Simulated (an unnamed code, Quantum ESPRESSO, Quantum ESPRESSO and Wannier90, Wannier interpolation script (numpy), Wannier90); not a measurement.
## Berry curvature and Hall response of CrTe2

Wanted: a Wannier model of CrTe2 with spin–orbit coupling, checked against the run, and its Hall response.

Main program and level: Quantum ESPRESSO and Wannier90; PBE with U = 3.5 eV on Cr, plane waves, spinors with spin–orbit coupling; Wannier interpolation.

### 1. Starting point

Symmetry: P-3m1, No. 164, trigonal system. The conventional cell has a = 3.863 Å, b = 3.863 Å, c = 6.200 Å, α = 90.00°, β = 90.00°, γ = 120.00°. Cr has 6 Te at 2.71 Å nearest. Nearest to Te lie 3 Cr at 2.71 Å. Farther neighbours and most contacts between anions are not listed.

The cell is taken from the Materials Project. The cell comes from a database of computed structures and need not be a phase that has been made.

### 2. SCF on spinors

Without spin–orbit coupling the anomalous Hall conductivity of a collinear magnet vanishes, so the run uses two-component states. It also sets the energy scale for the windows of the Wannier step. With the coupling on, the direction of the moments lowers the symmetry and decides which components may be finite.

Starting order: parallel moments, majority spin along (0.00, 0.00, 1.00).

scf.in

```
&control
  calculation = 'scf', prefix = 'w', outdir = './tmp', pseudo_dir = './pseudo'
/
&system
  ibrav = 0, nat = 3, ntyp = 2
  ecutwfc = 71
  occupations = 'smearing', smearing = 'fd', degauss = 0.003675
  nbnd = 59
  noncolin = .true., lspinorb = .true.
  starting_magnetization(1) = 0.321, angle1(1) = 0.0000, angle2(1) = 0.0000
/
&electrons
  conv_thr = 1e-09, mixing_beta = 0.4, mixing_mode = 'plain', electron_maxstep = 100
/
CELL_PARAMETERS angstrom
 3.86325959 0.00000000 0.00000000
 -1.93162980 3.34568095 0.00000000
 0.00000000 0.00000000 6.19955321
ATOMIC_SPECIES
 Cr 1.0 Cr.upf
 Te 1.0 Te.upf
ATOMIC_POSITIONS crystal
 Cr 0.00000000 0.00000000 0.50000000
 Te 0.33333333 0.66666667 0.25212453
 Te 0.66666667 0.33333333 0.74787547
K_POINTS automatic
 5 5 3 0 0 0
HUBBARD ortho-atomic
 U Cr-3d 3.5
```

Launch:

```console
> OMP_NUM_THREADS=1 mpirun -n 4 pw.x -nk 4 -in scf.in > scf.out
```

The log of the run:

```text
[excerpt: banner, timings and solver notes left out]
Program PWSCF v.7.5 starts
     bravais-lattice index     =            0
     lattice parameter (alat)  =       7.3005  a.u.
     unit-cell volume          =     540.7486 (a.u.)^3
     number of atoms/cell      =            3
     number of atomic types    =            2
     number of electrons       =        46.00
     number of Kohn-Sham states=           59
     kinetic-energy cutoff     =      71.0000  Ry
     charge density cutoff     =     284.0000  Ry
     scf convergence threshold =      1.0E-09
     mixing beta               =       0.4000
     number of iterations used =            8  plain     mixing
     Exchange-correlation= PBE
                           (   1   4   3   4   0   0   0)
     Noncollinear calculation with spin-orbit
     Hubbard projectors: ortho-atomic
     Hubbard parameters of DFT+U (Dudarev formulation) in eV:
     U(Cr-3d) =  3.5000
     Internal variables: lda_plus_u =T, lda_plus_u_kind = 0
     Internal variables: orbital_resolved =F, hub_pot_fix =F, apply_U = F
     celldm(1)=   7.300503  celldm(2)=   0.000000  celldm(3)=   0.000000
     celldm(4)=   0.000000  celldm(5)=   0.000000  celldm(6)=   0.000000
     crystal axes: (cart. coord. in units of alat)
               a(1) = (   1.000000   0.000000   0.000000 )
               a(2) = (  -0.500000   0.866025   0.000000 )
               a(3) = (   0.000000   0.000000   1.604747 )
     reciprocal axes: (cart. coord. in units 2 pi/alat)
               b(1) = (  1.000000  0.577350 -0.000000 )
               b(2) = (  0.000000  1.154701  0.000000 )
               b(3) = (  0.000000 -0.000000  0.623151 )
     PseudoPot. # 1 for Cr read from file:
     ./pseudo/Cr.upf
     Pseudo is Norm-conserving + core correction, Zval = 14.0
     Generated using ONCVPSP code by D. R. Hamann
     PseudoPot. # 2 for Te read from file:
     ./pseudo/Te.upf
     Pseudo is Norm-conserving + core correction, Zval = 16.0
     Generated using ONCVPSP code by D. R. Hamann
     atomic species   valence    mass     pseudopotential
     Cr               14.00     1.00000     Cr( 1.00)
     Te               16.00     1.00000     Te( 1.00)
     12 Sym. Ops., with inversion, found
   Cartesian axes
     site n.     atom                  positions (alat units)
         1        Cr     tau(   1) = (   0.0000000   0.0000000   0.8023734  )
[... cut ...]
   -25.7479 -25.7468 -25.7450 -25.7447  -1.7117  -1.5296  -0.8382  -0.6005
     5.6631   6.2084   6.5253   6.8382   7.0718   7.2939   7.7154   7.7790
     8.3757   8.9037   9.3308   9.8005  10.0395  10.4822  10.6196  11.0847
    11.9464  13.2639  13.8728  14.0258  14.0954  14.4925  15.1158  15.5336
    16.7872  16.9916  17.3073
          k = 0.0000 0.4619-0.2077 (  5484 PWs)   bands (ev):
   -62.3984 -58.7778 -34.2353 -33.9174 -33.4994 -30.4341 -30.1317 -29.8215
   -27.2631 -27.2614 -27.2331 -27.2303 -27.2234 -27.2215 -27.2200 -27.2188
   -25.8161 -25.8148 -25.7897 -25.7872 -25.7668 -25.7652 -25.7514 -25.7490
   -25.7470 -25.7453 -25.7436 -25.7430  -0.8737  -0.6926  -0.3893  -0.1940
     4.8425   5.4873   5.9348   6.1152   6.5967   6.9390   7.4316   7.6020
     8.0436   8.2554   8.6634   9.1878   9.2098   9.7550   9.8144  11.2553
    11.8439  12.8112  13.7119  13.8436  14.2225  14.5844  14.6921  15.1690
    15.2848  15.3045  17.1050
     the Fermi energy is     9.8807 ev
!    total energy              =    -597.12143274 Ry
     estimated scf accuracy    <          2.3E-10 Ry
     smearing contrib. (-TS)   =      -0.00084036 Ry
     internal energy E=F+TS    =    -597.12059237 Ry
     The total energy is F=E-TS. E is the sum of the following terms:
     one-electron contribution =    -305.22605001 Ry
     hartree contribution      =     169.35993248 Ry
     xc contribution           =    -125.05616201 Ry
     ewald contribution        =    -336.32326213 Ry
     Hubbard energy            =       0.12494930 Ry
     total magnetization       =     0.00    -0.00     2.79 Bohr mag/cell
     absolute magnetization    =     4.63 Bohr mag/cell
     convergence has been achieved in  14 iterations
     XML data file, charge density, pseudopotentials, collected wavefunctions
     Called by init_run:
     Called by electrons:
     Called by c_bands:
     Called by *egterg:
     Called by h_psi:
                                        0.00s GPU  (     221 calls)
     General routines
     Parallel routines
     Hubbard U routines
=------------------------------------------------------------------------------=
   JOB DONE.
=------------------------------------------------------------------------------=
Note: The following floating-point exceptions are signalling: IEEE_UNDERFLOW_FLAG
Note: The following floating-point exceptions are signalling: IEEE_UNDERFLOW_FLAG
Note: The following floating-point exceptions are signalling: IEEE_UNDERFLOW_FLAG
Note: The following floating-point exceptions are signalling: IEEE_UNDERFLOW_FLAG
Note: The following floating-point exceptions are signalling: IEEE_UNDERFLOW_FLAG
Note: The following floating-point exceptions are signalling: IEEE_UNDERFLOW_FLAG
Note: The following floating-point exceptions are signalling: IEEE_UNDERFLOW_FLAG
```

Run time: 56 s. Hardware: 4 MPI ranks of Arm Neoverse V1, shared host.

Numbers from this step:

| Property | Result |
| --- | --- |
| Fermi energy | 9.881 eV |
| magnetization | 0, 0, 2.79 μB |
| absolute magnetization | 4.63 μB |

Spin moment in the sphere by atom:

```
atom  x (μB)  y (μB)  z (μB)  size
 Cr1    0.00    0.00    3.41  3.41
 Te2    0.00    0.00   -0.27  0.27
 Te3    0.00    0.00   -0.27  0.27
```

The run ends ferromagnetic, in the typed pattern.

### 3. States along a path

A path that lies mostly off the mesh serves as the test of the interpolation.

bands.in

```
&control
  calculation = 'bands', prefix = 'w', outdir = './tmp', pseudo_dir = './pseudo', verbosity = 'low'
/
&system
  ibrav = 0, nat = 3, ntyp = 2
  ecutwfc = 71
  occupations = 'smearing', smearing = 'fd', degauss = 0.003675
  nbnd = 59
  noncolin = .true., lspinorb = .true.
  starting_magnetization(1) = 0.321, angle1(1) = 0.0000, angle2(1) = 0.0000
/
&electrons
  conv_thr = 1e-09, mixing_beta = 0.4, mixing_mode = 'plain', electron_maxstep = 100, diago_full_acc = .true.
/
CELL_PARAMETERS angstrom
 3.86325959 0.00000000 0.00000000
 -1.93162980 3.34568095 0.00000000
 0.00000000 0.00000000 6.19955321
ATOMIC_SPECIES
 Cr 1.0 Cr.upf
 Te 1.0 Te.upf
ATOMIC_POSITIONS crystal
 Cr 0.00000000 0.00000000 0.50000000
 Te 0.33333333 0.66666667 0.25212453
 Te 0.66666667 0.33333333 0.74787547
K_POINTS crystal_b
6
 0.00000000 0.00000000 0.00000000 10
 0.50000000 -0.00000000 0.00000000 10
 0.33333333 0.33333333 0.00000000 10
 0.00000000 0.00000000 0.00000000 10
 0.00000000 0.00000000 0.50000000 10
 0.50000000 -0.00000000 0.50000000 10
HUBBARD ortho-atomic
 U Cr-3d 3.5
```

Launch:

```console
> OMP_NUM_THREADS=1 mpirun -n 4 pw.x -nk 4 -in bands.in > bands.out
```

The log of the run:

```text
[excerpt: banner, timings and solver notes left out]
[banner, memory and clock lines left out]
     bravais-lattice index     =            0
     lattice parameter (alat)  =       7.3005  a.u.
     unit-cell volume          =     540.7486 (a.u.)^3
     number of atoms/cell      =            3
     number of atomic types    =            2
     number of electrons       =        46.00
     number of Kohn-Sham states=           59
     kinetic-energy cutoff     =      71.0000  Ry
     charge density cutoff     =     284.0000  Ry
     Exchange-correlation= PBE
[...]
-27.2631 -27.2610 -27.2331 -27.2300 -27.2234 -27.2212 -27.2199 -27.2188
   -25.8159 -25.8144 -25.7898 -25.7872 -25.7663 -25.7648 -25.7516 -25.7493
   -25.7468 -25.7453 -25.7431 -25.7427  -0.5290  -0.4648  -0.3888  -0.2388
     4.5864   5.2356   5.6146   5.7434   6.5831   6.8718   7.6474   7.8027
     7.9499   8.6122   8.8033   8.8771   8.9427   9.4971   9.5942  11.6708
    12.0497  12.7783  13.8137  14.1087  14.4536  14.7006  14.8519  14.9333
    14.9586  15.3363  15.6506
     XML data file, pseudopotentials, collected wavefunctions
                                        0.00s GPU  (     611 calls)
     Hubbard U routines
     Hubbard U routines
```

The job ended after 2.1 min (4 MPI ranks; 8.5 min of CPU time).

### 4. States on the Wannier mesh

This interface needs every point of a uniform mesh, without symmetry, and many empty states for the outer window.

nscf.in

```
&control
  calculation = 'nscf', prefix = 'w', outdir = './tmp', pseudo_dir = './pseudo', verbosity = 'low'
/
&system
  ibrav = 0, nat = 3, ntyp = 2
  ecutwfc = 71
  occupations = 'smearing', smearing = 'fd', degauss = 0.003675
  nbnd = 72
  noncolin = .true., lspinorb = .true.
  starting_magnetization(1) = 0.321, angle1(1) = 0.0000, angle2(1) = 0.0000
  nosym = .true., noinv = .true.
/
&electrons
  conv_thr = 1e-09, mixing_beta = 0.4, mixing_mode = 'plain', electron_maxstep = 100, diago_full_acc = .true.
/
CELL_PARAMETERS angstrom
 3.86325959 0.00000000 0.00000000
 -1.93162980 3.34568095 0.00000000
 0.00000000 0.00000000 6.19955321
ATOMIC_SPECIES
 Cr 1.0 Cr.upf
 Te 1.0 Te.upf
ATOMIC_POSITIONS crystal
 Cr 0.00000000 0.00000000 0.50000000
 Te 0.33333333 0.66666667 0.25212453
 Te 0.66666667 0.33333333 0.74787547
K_POINTS crystal
48
 0.0000000000 0.0000000000 0.0000000000 0.02083333
 0.0000000000 0.0000000000 0.3333333333 0.02083333
 0.0000000000 0.0000000000 0.6666666667 0.02083333
 ... (the rest of the uniform mesh)
HUBBARD ortho-atomic
 U Cr-3d 3.5
```

Launch:

```console
> OMP_NUM_THREADS=1 mpirun -n 4 pw.x -nk 4 -in nscf.in > nscf.out
```

The log of the run:

```text
[excerpt: banner, timings and solver notes left out]
[banner, memory and clock lines left out]
     bravais-lattice index     =            0
     lattice parameter (alat)  =       7.3005  a.u.
     unit-cell volume          =     540.7486 (a.u.)^3
     number of atoms/cell      =            3
     number of atomic types    =            2
     number of electrons       =        46.00
     number of Kohn-Sham states=           72
     kinetic-energy cutoff     =      71.0000  Ry
     charge density cutoff     =     284.0000  Ry
[...]
5.3927   5.5595   5.9810   6.0922   6.4286   7.0304   7.2582   7.3427
     7.7270   7.9425   8.1234   8.4937   8.6070   9.0152   9.4628  11.0841
    12.0902  13.4995  13.7343  14.0640  14.4217  14.6097  15.7463  16.0603
    16.1129  16.6797  17.5408  17.8062  17.9631  18.1760  18.7050  18.8674
    18.9816  19.4290  20.0722  20.4389  20.4775  20.6165  23.1890  23.2226
     the Fermi energy is     9.8654 ev
     (compare with:     9.8807 eV, computed in scf)
     XML data file, pseudopotentials, collected wavefunctions
                                        0.00s GPU  (     626 calls)
     Hubbard U routines
     Hubbard U routines
```

Run time: 2.6 min. Hardware: 4 MPI ranks.

### 5. Overlaps, projections and spin matrices

Overlaps between neighbouring points give spreads and the position operator; the spin matrices serve the spin current.

pw2wan.in

```
&inputpp
  outdir = './tmp', prefix = 'w', seedname = 'w'
  write_mmn = .true., write_amn = .true., write_spn = .true., spn_formatted = .true.
/
```

Launch:

```console
> OMP_NUM_THREADS=1 mpirun -n 4 pw2wannier90.x -in pw2wan.in > pw2wannier90.out
```

The log of the run:

```text
[excerpt: banner, timings and solver notes left out]
[banner, memory and clock lines left out]
     Reading nscf_save data
     ./tmp/w.save/
     IMPORTANT: XC functional enforced from input :
     Exchange-correlation= PBE
                           (   1   4   3   4   0   0   0)
     Any further DFT definition will be discarded
     Please, verify this is what you really want
     Reading collected, re-writing distributed wavefunctions
      Spin CASE ( non-collinear )
  Wannier mode is: standalone
  -----------------
  *** Reading nnkp
  -----------------
[...]
0.000000    0.000000    0.802373  2  1  1    1.000000
[... cut ...]
  *** Compute  A projections
  Number of local k points =       48
  AMN calculated
  ---------------
  *** Compute  M
  ---------------
  Number of local k points =       48
  MMN calculated
  ------------------
  *** Compute  Spin
  ------------------
  Number of local k points =       48
  SPIN calculated
  *** Orbital terms are not computed
  *** SHC terms are not computed
  ----------------
  *** Write bands
  ----------------
  *** Plot info is not printed
  *** Parity info is not printed
  ------------
  *** Stop pp
  ------------
     Internal routines:
     Internal routines:
```

The job ended after 29 s (4 MPI ranks; 1.9 min of CPU time).

### 6. Wannier90

The subspace is chosen for smoothness across the zone with the frozen states kept; with no localisation steps the functions are the projections of the trial orbitals on that subspace.

w.win

```
num_wann = 28
num_bands = 44
exclude_bands = 1-28
dis_win_max = 20.99
dis_froz_max = 11.88
dis_num_iter = 40
dis_conv_tol = 1e-7
dis_mix_ratio = 0.8
num_iter = 0
conv_tol = 1e-6
conv_window = 4
num_print_cycles = 50
guiding_centres = true
spinors = true
spn_formatted = true
write_u_matrices = true
begin projections
f=0.000000,0.000000,0.500000:s;d
f=0.333333,0.666667,0.252125:s;p
f=0.666667,0.333333,0.747875:s;p
end projections
begin unit_cell_cart
ang
 3.86325959 0.00000000 0.00000000
 -1.93162980 3.34568095 0.00000000
 0.00000000 0.00000000 6.19955321
end unit_cell_cart
begin atoms_frac
Cr 0.00000000 0.00000000 0.50000000
Te 0.33333333 0.66666667 0.25212453
Te 0.66666667 0.33333333 0.74787547
end atoms_frac
mp_grid = 4 4 3
begin kpoints
 0.0000000000 0.0000000000 0.0000000000
 0.0000000000 0.0000000000 0.3333333333
 0.0000000000 0.0000000000 0.6666666667
 ... (the rest of the uniform mesh)
end kpoints
```

Launch:

```console
> OMP_NUM_THREADS=1 mpirun -n 4 wannier90.x w > wannier90.out
```

The log of the run:

```text
[excerpt: banners, tables of k-points and intermediate centres left out]
                                    SYSTEM
                                    ------
                              Lattice Vectors (Ang)
                    a_1     3.863260   0.000000   0.000000
                    a_2    -1.931630   3.345681   0.000000
                    a_3     0.000000   0.000000   6.199553
                   Unit Cell Volume:      80.13068  (Ang^3)
                        Reciprocal-Space Vectors (Ang^-1)
                    b_1     1.626395   0.938999  -0.000000
                    b_2     0.000000   1.877999   0.000000
                    b_3     0.000000  -0.000000   1.013490
 *----------------------------------------------------------------------------*
 |   Site       Fractional Coordinate          Cartesian Coordinate (Ang)     |
 +----------------------------------------------------------------------------+
 | cr   1   0.00000   0.00000   0.50000   |    0.00000   0.00000   3.09978    |
 | te   1   0.33333   0.66667   0.25212   |   -0.00000   2.23045   1.56306    |
 | te   2   0.66667   0.33333   0.74788   |    1.93163   1.11523   4.63649    |
 *----------------------------------------------------------------------------*
                                ------------
[... cut ...]
  WF centre and spread   10  ( -0.000000, -0.000056,  3.099766 )     0.89260469
  WF centre and spread   11  (  0.000000, -0.000007,  3.099781 )     0.76397517
  WF centre and spread   12  ( -0.000000,  0.000056,  3.099766 )     0.89260468
  WF centre and spread   13  ( -0.000018,  2.230464,  1.588217 )     1.56593421
  WF centre and spread   14  ( -0.000018,  2.230465,  1.588802 )     1.58636145
  WF centre and spread   15  ( -0.000000,  2.230455,  1.630603 )     2.67097212
  WF centre and spread   16  ( -0.000002,  2.230455,  1.625280 )     2.53865207
  WF centre and spread   17  (  0.000018,  2.226994,  1.598976 )     2.50347471
  WF centre and spread   18  (  0.000018,  2.202237,  1.567880 )     2.35226482
  WF centre and spread   19  ( -0.000000,  2.233724,  1.598979 )     2.50353986
  WF centre and spread   20  ( -0.000001,  2.260190,  1.567881 )     2.35233060
  WF centre and spread   21  (  1.931648,  1.115217,  4.611203 )     1.56660538
  WF centre and spread   22  (  1.931647,  1.115217,  4.612705 )     1.57259664
  WF centre and spread   23  (  1.931631,  1.115227,  4.568868 )     2.67126686
  WF centre and spread   24  (  1.931630,  1.115227,  4.575198 )     2.53734674
  WF centre and spread   25  (  1.931611,  1.118397,  4.600281 )     2.50432997
  WF centre and spread   26  (  1.931612,  1.144573,  4.632494 )     2.35027520
  WF centre and spread   27  (  1.931630,  1.112269,  4.600278 )     2.50439630
  WF centre and spread   28  (  1.931630,  1.084274,  4.632493 )     2.35034813
  Sum of centres and spreads ( 15.453024, 26.765400, 86.824563 )    52.33877997
         Spreads (Ang^2)       Omega I      =    37.695219351
        ================       Omega D      =     0.071647895
                               Omega OD     =    14.571912819
    Final Spread (Ang^2)       Omega Total  =    52.338780066
 Writing checkpoint file w.chk... done
 *---------------------------------------------------------------------------*
 |                               PLOTTING                                    |
 *---------------------------------------------------------------------------*
 *===========================================================================*
 *===========================================================================*
 All done: wannier90 exiting
```

Wannier90's subspace iteration was stopped at its cap, which is common practice; the check of the interpolation is the first test of the model.

Numbers from this step:

```
gauge-invariant spread : 37.70 Å²
diagonal spread        : 0.07165 Å²
off-diagonal spread    : 14.57 Å²
total spread           : 52.34 Å²
```

(Part 1 of 3 ends here.)

[Logs and program files are shortened in this print: banners, set-up blocks, solver, clock and traceback lines can be left out without a mark of their own.]

[Logs are printed without paths, hosts, clocks, repeated set-up lines and the standing remarks that a program may print on its own settings, such as how far it seeks lower states.]

[Hosts, paths, dates, database ids (printed as entryN), source tags and the programs' standing remarks are cut or masked in the printed files.]

[Where a cell is said to come from a database of computed structures, the database is the Materials Project.]

[Lattice constants of own cells that a recipe calls measured were typed without a cited source.]
